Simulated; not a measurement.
# HfPI (model structure): optical spectrum from first principles, part 3 of 3

Wanted: where HfPI (model structure) starts to absorb, how strongly, and its refractive index. The structure is a model built here, which may or may not match a known phase. It was built so: All N replaced by P in the R-3m structure of HfIN.

DFT, PBE, plane-wave PAW, default files, scalar-relativistic, independent-particle optical response without local fields.

So far, electronic dielectric constant ε∞, mean over x, y and z (by symmetry where fewer were run): step 4 (spectrum) 10.9.

### Step 5. Static response with local fields

A static field by perturbation theory: the induced potential is included, and the Born charges come with it.

This step: DFT, PBE, plane-wave PAW, default files, scalar-relativistic, static field response by perturbation theory with local fields.

input.yaml reads:

```yaml
crystal:
  lattice:
    - [2.1001454836, 1.212519562, 11.9451857932]
    - [-2.1001454836, 1.212519562, 11.9451857932]
    - [0.0, -2.4250391189, 11.9451857937]
  atoms:
    - { symbol: Hf, position: [0.2149671113, 0.2149671113, 0.2149671113] }
    - { symbol: Hf, position: [0.7850328887, 0.7850328887, 0.7850328887] }
    - { symbol: I, position: [0.6049701215, 0.6049701215, 0.6049701215] }
    - { symbol: I, position: [0.3950298785, 0.3950298785, 0.3950298785] }
    - { symbol: P, position: [0.8591354456, 0.8591354456, 0.8591354456] }
    - { symbol: P, position: [0.1408645544, 0.1408645544, 0.1408645544] }
kpoints:
  mp_grid: { grid: [6, 6, 6] }
scf:
  occupations: { method: fixed }
hamiltonian:
  xc: pbe
  pseudopotentials: { kind: paw }
dielectric: {}
```

Launch:

```console
dft run input.yaml --threads 2 --pin off --max-ram 5120MiB --backend cpu --events-out ev --progress --plain --runs-dir out
```

Numbers of over 12 decimals in the logs are rounded to 6 here.

Output:

```text
[...]
Crystal: 6 atoms, lattice volume = 182.508 Å³
Basis set: ecut = 420 eV, 3543 PW (Γ), exchange–correlation on 180×180×180 points (8 copies of the dense FFT grid, shifted against one another)
Bands: 58, of which v1, the nominal top of the filled ones, is band 48 counted from 1 (47 counted from 0)
Symmetry: 12 space group operations
k-points: 68 of 216 (irreducible under 2 space group operations, time reversal used)
[...]
SCF iter   1: F=—  HF=-47984.689997 eV  |F-HF|=—  |Δ(HF+E_count)|=         —  Δρ=3.41e-3  dr2=4.15e-2  ethr=1.77e-3  ⟨swp⟩=5.7  Hψ=12353  notcnv=0  defer=521
[...]
SCF iter  11: F=-47984.685030 eV  HF=-47984.685030 eV  |F-HF|=4.37e-11  |Δ(HF+E_count)|=  9.46e-10  Δρ=1.34e-7  dr2=4.61e-11  ethr=1.00e-12  ⟨swp⟩=11.1  Hψ=20452  notcnv=0
SCF 1 converged in 11 iterations: F = -47984.685030 eV  dr2 = 4.61e-11
[...]
DFPT response loops at Γ: preconditioner auto → none (the input reference at scf.mixing.eps_inf says where Resta's filter doesn't serve); β = 0.50; Broyden in place of MSR1
── the response to a field inside a basis, on 8×8×8 k-points: an SCF that follows is theirs, and a resumed run solves both again ──
Bands: 49, of which v1, the nominal top of the filled ones, is band 48 counted from 1 (47 counted from 0)
k-points: 60 of 512
[...]
Eigensolver: Dense (60 Hₖ)
SCF iter   1: F=—  HF=-47984.492388 eV  |F-HF|=—  |Δ(HF+E_count)|=         —  Δρ=2.97e-4  dr2=5.88e-5  ethr=1.00e-1
[...]
SCF iter   5: F=-47984.492423 eV  HF=-47984.492423 eV  |F-HF|=6.94e-8  |Δ(HF+E_count)|=   2.94e-7  Δρ=4.93e-6  dr2=7.42e-8  ethr=6.48e-10
SCF 1 converged in 5 iterations: F = -47984.492423 eV  dr2 = 7.42e-8
[...]
SCF converged after 11 iterations
Free energy (F): -47984.685030 eV
[...]
Internal energy: -47984.685030 eV  (E = F + TS)
E sigma→0 (E₀):  -47984.685030 eV
Fermi energy:    8.537115 eV
[...]
--- Band table (eV; the first three rows and the last of 68) ---
  k-point 0: bands = [... 44 lower, 7.2015, 7.5010, 7.5010, 8.5371, 9.6708, 9.6708, 10.4333, 10.4333, ... 6 higher]
  k-point 1: bands = [... 44 lower, 6.8042, 7.2584, 7.5130, 8.4080, 9.8373, 9.9693, 10.3379, 10.6367, ... 6 higher]
  k-point 2: bands = [... 44 lower, 6.4466, 7.4401, 7.7840, 8.1299, 9.8967, 10.4467, 10.4780, 10.9826, ... 6 higher]
  k-point 67: bands = [... 44 lower, 7.2203, 7.4853, 7.4853, 8.3350, 9.6714, 9.6714, 10.4342, 10.4342, ... 6 higher]
--- Dielectric response (ions clamped): 3 representative field directions + reference, inside a basis on a mesh of 512 k-points (Σ response iterations 21) ---
  ε∞ (high-frequency dielectric tensor):
       11.027958     0.000000     0.000000
        0.000000    11.027958    -0.000000
        0.000000    -0.000000     4.609286
  Born effective charges Z* (e; rows j = field, columns β = displacement):
    site 0:
         5.27564    0.00000    0.00000
         0.00000    5.27564   -0.00000
        -0.00000   -0.00000    1.25901
    site 1:
         5.27564    0.00000    0.00000
         0.00000    5.27564   -0.00000
         0.00000   -0.00000    1.25901
    site 2:
        -1.62852    0.00000   -0.00000
         0.00000   -1.62852    0.00000
         0.00000    0.00000   -0.61986
    site 3:
        -1.62852    0.00000    0.00000
         0.00000   -1.62852    0.00000
         0.00000    0.00000   -0.61986
    site 4:
        -3.64712    0.00000    0.00000
         0.00000   -3.64712    0.00000
         0.00000    0.00000   -0.63916
    site 5:
        -3.64712    0.00000    0.00000
         0.00000   -3.64712    0.00000
         0.00000    0.00000   -0.63916
  Z* charge neutrality: 1.275e-2 e pre-enforcement
  solved inside a basis spanned on kpoints, on 8×8×8 k-points, its susceptibility summed on 12×12×12: ε∞ is read to err by 4.8e-2, Z* by 3.6e-2 e (field_mesh: kpoints solves on kpoints); Z* is corrected for what the basis lacks
```

Run time: 3.4 min. Hardware: 2 threads of AMD EPYC 9R45, shared host; peak memory 3.7 GiB.

Read-outs, printed or worked out from the files:

| Item | Value |
| --- | --- |
| electronic dielectric constant ε∞, mean over x, y and z (by symmetry where fewer were run) | 8.888 |

ε∞ with local fields:

```
11.03  0.00  0.00
 0.00 11.03  0.00
 0.00  0.00  4.61
```

Diagonal elements. Born, by row:

```tsv
atom	Z*xx (e)	Z*yy (e)	Z*zz (e)
Hf1	5.276	5.276	1.259
Hf2	5.276	5.276	1.259
I3	-1.629	-1.629	-0.62
I4	-1.629	-1.629	-0.62
P5	-3.647	-3.647	-0.639
P6	-3.647	-3.647	-0.639
```

Mean Born charges are Hf +3.94, I -1.29 and P -2.64, against formal valences of +4, -1 and -3. They are far from isotropic: Hf has +5.28, +5.28 and +1.26 along x, y and z.

### Step 6. Summary of results

* gap on the path: 0.938 eV
* least direct gap on the path: 1.13 eV
* electronic dielectric constant ε∞, mean over x, y and z (by symmetry where fewer were run) (independent particles): 10.9
* absorption onset, first axis (α over 10⁴ cm⁻¹, or the direct gap if that lies higher): 1.13 eV
* main peak of Im epsilon, first axis: 2.38 eV
* centre of weight of the strongest loss peak in the window, first axis: 17.3 eV
* photocurrent from vertical transitions in a film 500 nm thick on a perfect mirror (two passes), AM1.5G, no front reflection, all carriers collected: 43.2 mA/cm²
* electronic dielectric constant ε∞, mean over x, y and z (by symmetry where fewer were run) (static response with local fields): 8.89

At this level (PBE, independent particles) HfPI has a mean ε∞ = 10.9 (8.89 with local fields) and n = 3.68 at 1550 nm (E ∥ x); absorption sets in near 1.1 eV, and Im ε peaks at 2.4 eV (E ∥ x). The cell grew by 12.5 % in volume. The gap is indirect (0.94 eV), so absorption without phonons can begin only at the direct gap of 1.13 eV. Lines 0.15 eV wide carry a tail of absorption under the direct gap, past the threshold already at 1.02 eV. Absorption passes 10⁴ cm⁻¹ from the direct gap on, 1.13 eV, in the infrared, so it absorbs across the visible. The strongest loss structure up to 30 eV has its centre of weight at 17.3 eV; a free-electron gas of the 71.4 electrons in the f-sum would put its plasmon at 23.2 eV. The f-sum over the summed bands holds 71.4 of the cell's 96 electrons outside the frozen cores, 68 of which lie in bands more than 12 eV below the Fermi level, whose transitions come at higher energies. Up to 30 eV the strength has a mean oscillator energy of 4.9 eV, well above the main peak, so higher transitions carry much of it. In reflection the computed colour is faintly green: x = 0.305, y = 0.345, luminous reflectivity 44 %. In the base spectrum excitons and phonon-assisted transitions are missing, and so are local fields; PBE gaps are as a rule too small, which pulls the onset down and ε∞ up. In the base run ε includes the program's bounded estimate of what the bands above those summed add. Spin-orbit coupling is left out although heavy atoms are present. The cell grew by 13 % in the relaxation, which can come from the guessed start or, where layers or molecules are weakly bound, from the missing dispersion term; a larger cell lowers ε.

[Logs are printed without paths, hosts, clocks, repeated set-up lines and the standing remarks that a program may print on its own settings, such as how far it seeks lower states.]

[Hosts, paths, dates, database ids (printed as entryN), source tags and the programs' standing remarks are cut or masked in the printed files.]
